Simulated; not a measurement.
## The complex V_Si-N_C in SiC (F-43m) at charge +1

Wanted: the geometry of V_Si-N_C at charge +1 in SiC (F-43m), and the states that it brings. We take a cell of 54 host atoms with 1 site emptied and N put on another atom's site.

Method: plane-wave PAW DFT, r2SCAN; relaxation and single points of a defect supercell at fixed charge in a uniform background.

## (1) The structure

The cell holds 53 atoms: 26 Si, 26 C and 1 N. Cell: a = 9.242 Å, b = 9.242 Å, c = 9.242 Å, α = 60.0°, β = 60.0°, γ = 60.0°. It derives from SiC (space group F-43m). Nearest the centre at fractional (0.375, 0.542, 0.708): N30 at 0.94 Å, Si29 at 2.37 Å, Si25 at 2.37 Å, Si46 at 2.37 Å, C34 at 2.37 Å, C18 at 2.37 Å, C35 at 2.37 Å, C28 at 3.22 Å. The cell carries charge +1.

Coordinates:

```xyz
53
Lattice="0.0000 6.5349 6.5349 6.5349 0.0000 6.5349 6.5349 6.5349 0.0000" Properties=species:S:1:pos:R:3 pbc="T T T"
Si    0.0000    0.0000    0.0000
C     1.0891    1.0891    1.0891
Si    2.1783    2.1783    0.0000
C     3.2674    3.2674    1.0891
Si    4.3566    4.3566    0.0000
C     5.4457    5.4457    1.0891
Si    2.1783    0.0000    2.1783
C     3.2674    1.0891    3.2674
Si    4.3566    2.1783    2.1783
C     5.4457    3.2674    3.2674
Si    6.5349    4.3566    2.1783
C     7.6240    5.4457    3.2674
Si    4.3566    0.0000    4.3566
C     5.4457    1.0891    5.4457
Si    6.5349    2.1783    4.3566
C     7.6240    3.2674    5.4457
Si    8.7132    4.3566    4.3566
C     9.8023    5.4457    5.4457
Si    0.0000    2.1783    2.1783
C     1.0891    3.2674    3.2674
Si    2.1783    4.3566    2.1783
C     3.2674    5.4457    3.2674
Si    4.3566    6.5349    2.1783
C     5.4457    7.6240    3.2674
Si    2.1783    2.1783    4.3566
C     3.2674    3.2674    5.4457
Si    4.3566    4.3566    4.3566
C     5.4457    5.4457    5.4457
Si    6.5349    6.5349    4.3566
N     7.6240    7.6240    5.4457
Si    4.3566    2.1783    6.5349
C     5.4457    3.2674    7.6240
Si    6.5349    4.3566    6.5349
C     7.6240    5.4457    7.6240
C     9.8023    7.6240    7.6240
Si    0.0000    4.3566    4.3566
C     1.0891    5.4457    5.4457
Si    2.1783    6.5349    4.3566
C     3.2674    7.6240    5.4457
Si    4.3566    8.7132    4.3566
C     5.4457    9.8023    5.4457
Si    2.1783    4.3566    6.5349
C     3.2674    5.4457    7.6240
Si    4.3566    6.5349    6.5349
C     5.4457    7.6240    7.6240
Si    6.5349    8.7132    6.5349
C     7.6240    9.8023    7.6240
Si    4.3566    4.3566    8.7132
C     5.4457    5.4457    9.8023
Si    6.5349    6.5349    8.7132
C     7.6240    7.6240    9.8023
Si    8.7132    8.7132    8.7132
C     9.8023    9.8023    9.8023
```

Known beforehand: the electronic dielectric constant, 7.06, and the static one, 10.43, computed on the host (DFPT, PBEsol, on the r2SCAN cell), and a cell off the functional's own equilibrium shifts the ionic part.

The cell's shortest repeat is 9.2 Å.

Spin is on, and the cell's moment is fixed at 2 μB.

## (2) Relaxation, r2SCAN

Each atom starts 0.05 Å or so off its site in a random direction: a symmetric start keeps its symmetry, and would miss off-centre moves and Jahn–Teller distortions. Forces are taken on a 2×2×2 shifted mesh. The cell holds 1 electron fewer than the neutral one, with a uniform background that keeps it neutral on the whole. The moment is locked at 2 μB to get this spin state; other moments, where tried, are runs of their own.

qp1_M2.relax/input.yaml

```yaml
crystal:
  lattice:
    - [0.0, 2.17829624, 2.17829624]
    - [2.17829624, 0.0, 2.17829624]
    - [2.17829624, 2.17829624, 0.0]
  atoms:
    - { symbol: Si, position: [0.0, 0.0, 0.0] }
    - { symbol: C, position: [0.25, 0.25, 0.25] }
  supercell: [3, 3, 3]
  defects: [{ vacancy: 34 }, { substitution: { at: 29, symbol: "N" } }]
total_charge: 1
basis:
  ecutwfc: 500
  xc_grid: 2
hamiltonian:
  xc: r2scan
  pseudopotentials: { kind: paw, paw: { folder: soft_1 } }
kpoints:
  mp_grid: { grid: [2, 2, 2], shift: [0.5, 0.5, 0.5] }
magnetization:
  spin_polarized: true
  initial_magnetization: 2
  spin_locking: { lock_magnetization: hard }
scf:
  occupations: { method: fixed }
  max_iter: 60
output:
  forces: true
  charged_corrections:
    epsilon: 7.06
    static_epsilon: 10.43
    defect_position: [0.375, 0.541667, 0.708333]
relax:
  f_tol: 0.02
  max_steps: 80
  random_displacement: { amplitude: 0.05, seed: 2020 }
checkpoint:
  write: "../qp1_M2.relax.run"
  compress: false
  write_wavefunctions: true
  write_every: 100000
```

Run with:

```console
> dft run input.yaml --threads 4 --pin off --max-ram 7536MiB --backend cpu --events-out ev --progress --plain --runs-dir out
```

Numbers of over 12 decimals in the logs are rounded to 6 here.

The program printed:

```text
[... repeated set-up lines and file paths are left out, and long positions are rounded to six places ...]
Warning: This run holds its total moment fixed (magnetization.spin_locking.lock_magnetization: hard) and mixes its density by anderson or broyden (scf.mixing.algorithm, typed or taken by auto). [...]
Engine: dft, aarch64-unknown-linux-gnu
Pseudopotentials: kind: paw
Pseudopotential: Si, paw, valence charge 4, recommended cutoff 500 eV (meta_gga), soft_1/Si.paw
Pseudopotential: C, paw, valence charge 4, recommended cutoff 500 eV (meta_gga), soft_1/C.paw
Pseudopotential: N, paw, valence charge 5, recommended cutoff 500 eV (meta_gga), soft_1/N.paw
Functional definition: r2SCAN
  parameter k0 = 0.174
  parameter k1 = 0.065
  parameter a1 = 4.9479
  exchange = r2scan_x(k0 = k0, k1 = k1, a1 = a1)
  correlation = r2scan_c
Crystal: 53 atoms, lattice volume = 558.142 Å³
Basis set: ecut = 500 eV, 14163 PW (Γ), exchange–correlation on 144×144×144 points (8 copies of the dense FFT grid, shifted against one another)
Bands: 160, of which v1, the nominal top of the filled ones, is band 106 counted from 1 (105 counted from 0)
Symmetry: 1 space group operations
k-points: 4 of 8 (time reversal used)
Non-local potential: Si, projectors of the file, l = 0: 2, l = 1: 2, l = 2: 1
Non-local potential: C, projectors of the file, l = 0: 2, l = 1: 2, l = 2: 1
Non-local potential: N, projectors of the file, l = 0: 2, l = 1: 2, l = 2: 1
PAW form: soft (Blöchl's): semilocal exchange-correlation on the pseudo side does not see the compensation charge
PAW frozen core: Si, regenerated for the run's functional (the file was generated under x = pbe(κ = 0.804, μ = 0.219515), c = pbe(β = 0.066725))
PAW frozen core: C, regenerated for the run's functional (the file was generated under x = pbe(κ = 0.804, μ = 0.219515), c = pbe(β = 0.066725))
PAW frozen core: N, regenerated for the run's functional (the file was generated under x = pbe(κ = 0.804, μ = 0.219515), c = pbe(β = 0.066725))
PAW one-centre angular grid: Si, 302 points (default); XC on 160 Gauss nodes
PAW one-centre angular grid: C, 302 points (default); XC on 219 of its mesh's 2255 points in the sphere
PAW one-centre angular grid: N, 302 points (default); XC on 160 Gauss nodes
Initial density: superposition of atomic densities (chi_scale 0.1, normalization cell, long waves kept (reshape's long-wave potential 0.26 eV rms))
Starting moments: Σ|m| = 2 μB on 53 of 53 sites
Initial wavefunctions: pseudopotential atomic-orbital guess
Functional: x = r2scan, c = r2scan; τ floored in thin density (d = 2e-4 eV/Å³)
SCF iter   1: F=—  HF=-23599.619777 eV  |F-HF|=—  |Δ(HF+E_count)|=         —  Δρ=7.48e-2 (↑7.48e-2 ↓7.45e-2)  dr2=1.66e2  dr2_τ=3.71e0  dr2_m=4.37e-1  M=2.000 μB ∫|m|=2.020 μB  β_m=1.20  ethr=3.10e-3  ⟨swp⟩=5.0  Hψ=4443  notcnv=0  defer=404
preconditioner: auto → Resta (q_TF=auto, 2.322 Å⁻¹)  ε∞=3.9  [insulator: Δε(μ)=0.288 eV  Ē_g=13.550 eV  n_scr=112 (ndim 8)  ℏωp=22.9 eV  f_vac=0.000  ε∞_Penn≈3.9]
spin=Collinear: Resta preconditioning applied to the charge; magnetization (m = ρ↑ − ρ↓) channel mixes plain (no charge-response kernel on spin).
SCF iter   2: F=—  HF=-23570.207858 eV  |F-HF|=—  |Δ(HF+E_count)|=    2.94e1  Δρ=4.34e-2 (↑4.34e-2 ↓4.32e-2)  dr2=5.01e1  dr2_τ=4.20e-1  dr2_m=2.19e-2  M=2.000 μB ∫|m|=2.207 μB  β_m=1.20  ethr=3.10e-3  ⟨swp⟩=3.5  Hψ=2259  notcnv=0  defer=414  κ⁻¹=1.0e0(r=1)
SCF iter   3: F=—  HF=-23561.684281 eV  |F-HF|=—  |Δ(HF+E_count)|=    8.52e0  Δρ=2.20e-2 (↑2.20e-2 ↓2.18e-2)  dr2=1.07e1  dr2_τ=1.49e-1  dr2_m=2.27e-2  M=2.000 μB ∫|m|=2.479 μB  β_m=1.20  ethr=3.10e-3  ⟨swp⟩=3.0  Hψ=1999  notcnv=0  defer=413  κ⁻¹=2.6e-1(r=2)
SCF iter   4: F=—  HF=-23561.273270 eV  |F-HF|=—  |Δ(HF+E_count)|=   4.11e-1  Δρ=1.23e-2 (↑1.23e-2 ↓1.18e-2)  dr2=2.49e0  dr2_τ=1.36e-2  dr2_m=1.52e-2  M=2.000 μB ∫|m|=2.738 μB  β_m=1.20  ethr=3.10e-3  ⟨swp⟩=2.1  Hψ=1856  notcnv=0  defer=412  κ⁻¹=1.2e-2(r=3)
SCF iter   5: F=—  HF=-23561.410542 eV  |F-HF|=—  |Δ(HF+E_count)|=   1.37e-1  Δρ=8.20e-3 (↑8.20e-3 ↓8.03e-3)  dr2=9.74e-1  dr2_τ=1.04e-2  dr2_m=4.84e-3  M=2.000 μB ∫|m|=2.623 μB  β_m=1.20  ethr=1.18e-3  ⟨swp⟩=2.5  Hψ=954  notcnv=0  defer=416  κ⁻¹=1.0e-2(r=4)
SCF iter   6: F=—  HF=-23561.564066 eV  |F-HF|=—  |Δ(HF+E_count)|=   1.54e-1  Δρ=4.40e-3 (↑4.40e-3 ↓3.81e-3)  dr2=3.87e-1  dr2_τ=2.08e-3  dr2_m=2.65e-3  M=2.000 μB ∫|m|=2.567 μB  β_m=1.20  ethr=4.59e-4  ⟨swp⟩=2.2  Hψ=1232  notcnv=0  defer=416  κ⁻¹=1.3e-3(r=5)
SCF iter   7: F=—  HF=-23561.571825 eV  |F-HF|=—  |Δ(HF+E_count)|=   7.76e-3  Δρ=1.02e-3 (↑1.02e-3 ↓1.02e-3)  dr2=2.10e-2  dr2_τ=1.88e-4  dr2_m=4.54e-4  M=2.000 μB ∫|m|=2.492 μB  β_m=1.20  ethr=1.82e-4  ⟨swp⟩=3.5  Hψ=1727  notcnv=0  defer=416  κ⁻¹=1.6e-4(r=6)
SCF iter   8: F=—  HF=-23561.576375 eV  |F-HF|=—  |Δ(HF+E_count)|=   4.55e-3  Δρ=6.98e-4 (↑5.67e-4 ↓6.98e-4)  dr2=6.05e-3  dr2_τ=5.33e-5  dr2_m=3.73e-4  M=2.000 μB ∫|m|=2.440 μB  β_m=1.20  ethr=9.89e-6  ⟨swp⟩=2.9  Hψ=1766  notcnv=0  defer=416  κ⁻¹=3.2e-5(r=7)
SCF iter   9: F=—  HF=-23561.580043 eV  |F-HF|=—  |Δ(HF+E_count)|=   3.67e-3  Δρ=5.56e-4 (↑5.56e-4 ↓4.74e-4)  dr2=2.75e-3  dr2_τ=5.48e-5  dr2_m=5.70e-4  M=2.000 μB ∫|m|=2.379 μB  β_m=1.20  ethr=2.85e-6  ⟨swp⟩=2.9  Hψ=1938  notcnv=0  defer=416  κ⁻¹=5.5e-6(r=8)
SCF iter  10: F=—  HF=-23561.586177 eV  |F-HF|=—  |Δ(HF+E_count)|=   6.13e-3  Δρ=5.48e-4 (↑5.48e-4 ↓2.56e-4)  dr2=2.08e-3  dr2_τ=4.96e-5  dr2_m=5.47e-4  M=2.000 μB ∫|m|=2.307 μB  β_m=1.20  ethr=1.30e-6  ⟨swp⟩=3.5  Hψ=2040  notcnv=0  defer=416  κ⁻¹=5.0e-6(r=8)
SCF iter  11: F=—  HF=-23561.590103 eV  |F-HF|=—  |Δ(HF+E_count)|=   3.93e-3  Δρ=5.21e-4 (↑5.21e-4 ↓2.95e-4)  dr2=8.64e-4  dr2_τ=5.20e-5  dr2_m=7.01e-4  M=2.000 μB ∫|m|=2.287 μB  β_m=1.20  ethr=9.81e-7  ⟨swp⟩=3.0  Hψ=1900  notcnv=0  defer=416  κ⁻¹=1.3e-5(r=8)
SCF iter  12: F=—  HF=-23561.590602 eV  |F-HF|=—  |Δ(HF+E_count)|=   4.99e-4  Δρ=5.23e-4 (↑5.23e-4 ↓3.09e-4)  dr2=7.68e-4  dr2_τ=5.43e-5  dr2_m=7.40e-4  M=2.000 μB ∫|m|=2.285 μB  β_m=1.20  ethr=4.08e-7  ⟨swp⟩=1.9  Hψ=979  notcnv=0  defer=416  κ⁻¹=4.3e-7(r=8)
SCF iter  13: F=—  HF=-23561.585881 eV  |F-HF|=—  |Δ(HF+E_count)|=   4.72e-3  Δρ=3.03e-4 (↑3.03e-4 ↓3.00e-4)  dr2=3.36e-4  dr2_τ=2.68e-5  dr2_m=3.63e-4  M=2.000 μB ∫|m|=2.313 μB  β_m=1.20  ethr=3.62e-7  ⟨swp⟩=3.1  Hψ=2380  notcnv=0  defer=416  κ⁻¹=1.9e-2(r=7)
SCF iter  14: F=—  HF=-23561.599683 eV  |F-HF|=—  |Δ(HF+E_count)|=   1.38e-2  Δρ=7.19e-4 (↑7.19e-4 ↓5.87e-4)  dr2=9.23e-4  dr2_τ=1.39e-4  dr2_m=2.01e-3  M=2.000 μB ∫|m|=2.276 μB  β_m=1.20  ethr=1.59e-7  ⟨swp⟩=6.2  Hψ=3822  notcnv=0  defer=416  κ⁻¹=2.9e-2(r=7)
[...]
relax step   3: F+E_penalty+E_count = -23564.26355392 eV  Δ(F+E_penalty+E_count) = -4.512e-1 eV  max|allowed force component| = 7.772e-1 eV/Å  Δτ_max = 0.2000 Å  (8 SCF iters, dr2 threshold 9.67e-5 eV, accepted)
relax step   4: F+E_penalty+E_count = -23564.35758834 eV  Δ(F+E_penalty+E_count) = -9.403e-2 eV  max|allowed force component| = 1.448e-1 eV/Å  Δτ_max = 0.1503 Å  (7 SCF iters, dr2 threshold 1.00e-4 eV, accepted)
relax step   5: F+E_penalty+E_count = -23564.35993442 eV  Δ(F+E_penalty+E_count) = -2.346e-3 eV  max|allowed force component| = 1.182e-1 eV/Å  Δτ_max = 0.0364 Å  (8 SCF iters, dr2 threshold 1.31e-6 eV, accepted)
relax step   6: F+E_penalty+E_count = -23564.36415540 eV  Δ(F+E_penalty+E_count) = -4.221e-3 eV  max|allowed force component| = 8.156e-3 eV/Å  Δτ_max = 0.0197 Å  (7 SCF iters, dr2 threshold 8.73e-7 eV, accepted)
iter 1 solved again at ethr=1.40e-10 eV; its pass at ethr=3.10e-3 eV (dr2=2.96e-7 eV) is discarded
SCF iter   1: F=—  HF=-23564.364155 eV  |F-HF|=—  |Δ(HF+E_count)|=         —  Δρ=4.67e-6 (↑4.67e-6 ↓4.05e-6)  dr2=2.96e-7  dr2_τ=2.78e-9  dr2_m=1.11e-8  M=2.000 μB ∫|m|=3.205 μB  β_m=1.20  ethr=1.40e-10  ⟨swp⟩=1.0  Hψ=3024  notcnv=0  defer=390
SCF iter   2: F=—  HF=-23564.364155 eV  |F-HF|=—  |Δ(HF+E_count)|=   9.09e-8  Δρ=3.20e-6 (↑3.11e-6 ↓3.20e-6)  dr2=1.57e-7  dr2_τ=1.06e-9  dr2_m=2.65e-9  M=2.000 μB ∫|m|=3.205 μB  β_m=1.20  ethr=1.40e-10  ⟨swp⟩=2.2  Hψ=1347  notcnv=0  defer=390  κ⁻¹=1.0e0(r=1)
SCF iter   3: F=-23564.364155 eV  HF=-23564.364155 eV  |F-HF|=2.46e-8  |Δ(HF+E_count)|=   8.17e-8  Δρ=1.59e-6 (↑1.51e-6 ↓1.59e-6)  dr2=4.10e-8  dr2_τ=2.73e-10  dr2_m=3.91e-10  M=2.000 μB ∫|m|=3.205 μB  ethr=4.72e-11  ⟨swp⟩=4.0  Hψ=3392  notcnv=0
SCF 7 converged in 3 iterations: F = -23564.364155 eV  dr2 = 4.10e-8
relax step   7: F+E_penalty+E_count = -23564.36415548 eV  Δ(F+E_penalty+E_count) = -8.007e-8 eV  max|allowed force component| = 8.187e-3 eV/Å  Δτ_max = 0.0000 Å  (3 SCF iters, accepted)
NSCF: frozen V_eff on 4 k-points
the band table was solved once a step of the walk had ended and its energy, with any forces and stress, was formed, with the checks that follow a solve (7716 applications of the Hamiltonian). They found nothing against the state; [...]
iter 1 solved again at ethr=1.93e-11 eV; its pass at ethr=3.10e-3 eV (dr2=4.10e-8 eV) is discarded
SCF iter   1: F=—  HF=-23564.364155 eV  |F-HF|=—  |Δ(HF+E_count)|=         —  Δρ=1.59e-6 (↑1.51e-6 ↓1.59e-6)  dr2=4.10e-8  dr2_τ=2.73e-10  dr2_m=3.91e-10  M=2.000 μB ∫|m|=3.205 μB  β_m=1.20  ethr=1.93e-11  ⟨swp⟩=1.0  Hψ=3552  notcnv=0
SCF iter   2: F=-23564.364155 eV  HF=-23564.364155 eV  |F-HF|=1.58e-8  |Δ(HF+E_count)|=   1.32e-8  Δρ=1.19e-6 (↑1.17e-6 ↓1.19e-6)  dr2=2.36e-8  dr2_τ=1.21e-10  dr2_m=3.81e-11  M=2.000 μB ∫|m|=3.205 μB  ethr=1.93e-11  ⟨swp⟩=3.0  Hψ=2543  notcnv=0
SCF 8 converged in 2 iterations: F = -23564.364155 eV  dr2 = 2.36e-8
NSCF: frozen V_eff on 4 k-points
the band table was solved once a step of the walk had ended and its energy, with any forces and stress, was formed, with the checks that follow a solve (4841 applications of the Hamiltonian). They found nothing against the state; [...]
SCF converged after 2 iterations
Stability not checked: this state was not tested for a lower state beside it, because the mixer in use, unlike msr1, does not test its closes by its own steps (another_mixer; see scf.mixing.algorithm and scf.lower_state_search)
Magnetization: 2.0000 μB (107.0000 up, 105.0000 down)
Absolute magnetization: 3.2133 μB (∫|ρ↑−ρ↓|, with the PAW one-centre terms)
Spin contamination: 0.4256 ħ² per cell (⟨S²⟩ above its minimum at these occupations)
Per-site moments (μB) at R_I (Å): [(0.000576393, 0.777193), (0.015641, 0.777193), (0.000587539, 0.777436), [... 50 left out ...]
Free energy (F): -23564.364155 eV
Harris-Foulkes:  -23564.364155 eV  (|F-HF|=1.58e-8)
Internal energy: -23564.364155 eV  (E = F + TS)
E sigma→0 (E₀):  -23564.364155 eV
Fermi energy:    8.900084 (↑ 9.038953, ↓ 8.761214) eV
--- Per-component energies (eV) ---
  E_band       = 579.072455
  E_kinetic    = 3579.356707
  E_local      = -2898.238472  (includes V_loc(G=0)·N_el)
  E_nonlocal   = 1178.355872
  E_hartree    = 980.345255
  E_xc         = -2680.650748
  E_vxc        = -3123.979015  (∫ρ·V_xc dr)
  E_paw        = -16246.459332  (= ΣΔE_a)
  E_vpaw       = -263.557747  (= ΣTr[D̂ρ^β])
  E_aug_tail   = 0.000367  (compensation charges beyond the density's cutoff)
  E_vtau       = 146.443965  (kinetic-family band-sum trace: ∫τ·v_τ [+ j·A + Jᵃ·Aᵃ] dr)
  E_ewald      = -7474.412859
  E_core_change = -2.660946  (= ΣΔE_core)
  E_smearing   = -0.000000  (= −TS)
  E_closure    = 0.000000  (closes the sum)
  E_deformation_potential = 17.605058  (in the stress; not in F)
  Σ components = -23564.364155   (vs F -23564.364155, Δ=0.00e0)
--- Forces (eV/Å), atoms counted from 1 ---
  atom   1  Si    -0.00267799     0.00234015     0.00279703
  atom   2  C      0.00073622    -0.00184737    -0.00170558
  [... 10 atoms left out ...]
  atom  13  Si     0.00148940    -0.00671457    -0.00289224
  [... 4 atoms left out ...]
  atom  18  C     -0.00002631     0.00014970    -0.00290785
  [... 6 atoms left out ...]
  atom  25  Si     0.00051788    -0.00729628     0.00145899
  [... 3 atoms left out ...]
  atom  29  Si     0.00820593     0.00052110     0.00477885
  atom  30  N     -0.00557311     0.00234643     0.00106815
  atom  31  Si    -0.00022791    -0.00115972     0.00292174
  [... 2 atoms left out ...]
  atom  34  C      0.00100566     0.00309670    -0.00520693
  atom  35  C     -0.00016596     0.00202567    -0.00138072
  [... 10 atoms left out ...]
  atom  46  Si     0.00471742    -0.00737816    -0.00204436
  [... 5 atoms left out ...]
  atom  52  Si    -0.00002670    -0.00000949     0.00187084
  [... 1 atom left out ...]
  max |Σ_I F_I| component: 7.13e-3 eV/Å
--- Charged-cell corrections in eV (Makov–Payne, q = +1.000 e, ε = 10.430) ---
  F (periodic)     = -23564.364155  (uncorrected; the corrections below are reported, never added to it)
  E_corr1          = +0.242156  (monopole, q²α_M/2εL)
  F Makov-Payne    = -23564.121999  (F + E_corr1; no measured alignment; for a localised charge, not one spread in a band: unchecked)
  no potential alignment in this run, which stands beside a crystal: run the host's input off dft write-host-input, and read the two finished runs by dft place-levels (neither reads a slab, a wire or a sheet, whose cell leaves a vacuum)
--- Band table (eV; the first three rows and the last of 8) ---
  k-point 0 ↑: bands = ["-7.9031", "-6.8103", "-5.8794", "-5.3018", [... 152 left out ...] "17.9030", "17.9298", "17.9951", "18.0100"]
  k-point 1 ↑: bands = ["-7.8702", "-6.5802", "-6.2191", "-5.8617", [... 152 left out ...] "17.6351", "17.6678", "17.7066", "17.8189"]
  [... further k-points left out ...]
--- Relaxed structure (7 steps of the walk, 7 accepted, 0 SCFs on fresh bases) ---
  F+E_penalty+E_count = -23564.36415548 eV   max|allowed force component| = 8.187e-3 eV/Å
  atoms:
    - { symbol: Si, position: [-0.000131, -0.000796, 0.000752] }
    - { symbol: C, position: [0.082889, 0.082182, 0.084442] }
    [... 10 atoms left out ...]
    - { symbol: Si, position: [0.001911, 0.664786, 0.001467] }
    [... 4 atoms left out ...]
    - { symbol: C, position: [0.057150, 0.759125, 0.758647] }
    [... 6 atoms left out ...]
    - { symbol: Si, position: [0.335039, 0.333397, -0.004015] }
    [... 3 atoms left out ...]
    - { symbol: Si, position: [0.335329, 0.332161, 0.670446] }
    - { symbol: N, position: [0.425700, 0.387703, 0.760281] }
    - { symbol: Si, position: [0.331556, 0.664779, 0.001100] }
    [... 2 atoms left out ...]
    - { symbol: C, position: [0.426187, 0.760885, 0.386381] }
    - { symbol: C, position: [0.424790, 0.758934, 0.758238] }
    [... 10 atoms left out ...]
    - { symbol: Si, position: [0.661668, 0.332297, 0.670475] }
    [... 5 atoms left out ...]
    - { symbol: Si, position: [0.667511, 0.664731, 0.666572] }
    [... 1 atom left out ...]
```

It took 5.7 min on 4 threads of Arm Neoverse V2, shared host; peak memory 3.2 GiB; 22 min of CPU time.

Relaxation path:

```csv
step,energy less that of the first step (eV),largest force component (eV/Å)
1,0.0000,2.0401
2,-2.0214,1.2436
3,-2.4726,0.7772
4,-2.5666,0.1448
5,-2.5690,0.1182
6,-2.5732,0.0082
7,-2.5732,0.0082
```

The atoms that moved most (Å, from the sites as typed, ahead of the random displacement, the mean shift of all atoms taken out):

```csv
atom,dx,dy,dz,length
C34,-0.127,-0.139,0.141,0.235
N30,-0.122,0.122,-0.123,0.212
C18,0.116,-0.118,-0.104,0.196
C35,0.112,0.103,0.119,0.193
Si29,0.017,0.034,0.013,0.040
Si21,0.035,-0.012,0.014,0.039
Si46,0.018,-0.012,-0.032,0.039
Si25,-0.026,-0.019,0.019,0.037
```

The largest force component ends at 0.0082 eV/Å, within the tolerance of 0.02 eV/Å. The energy fell by 2.57 eV, counted from the randomly displaced start.

Neighbours of the ideal centre at the end:

```csv
atom,distance (Å)
N30,1.162
Si46,2.347
Si25,2.350
Si29,2.350
C35,2.553
C18,2.559
C34,2.589
C45,3.197
C28,3.200
C47,3.201
C26,3.205
C12,3.207
Si50,3.210
C8,3.211
Si31,3.211
Si33,3.213
```

(Part 1 of 2 ends here.)

[Logs are printed without paths, hosts, clocks, repeated set-up lines and the standing remarks that a program may print on its own settings, such as how far it seeks lower states.]

[Hosts, paths, dates, database ids (printed as entryN), source tags and the programs' standing remarks are cut or masked in the printed files.]

[A defect's name tells the site on which it was built; relaxed atoms can leave that site.]

[For some hosts the program warned that the k-mesh of the response run may be too coarse for force constants and the static dielectric constant; such warnings are not shown here.]
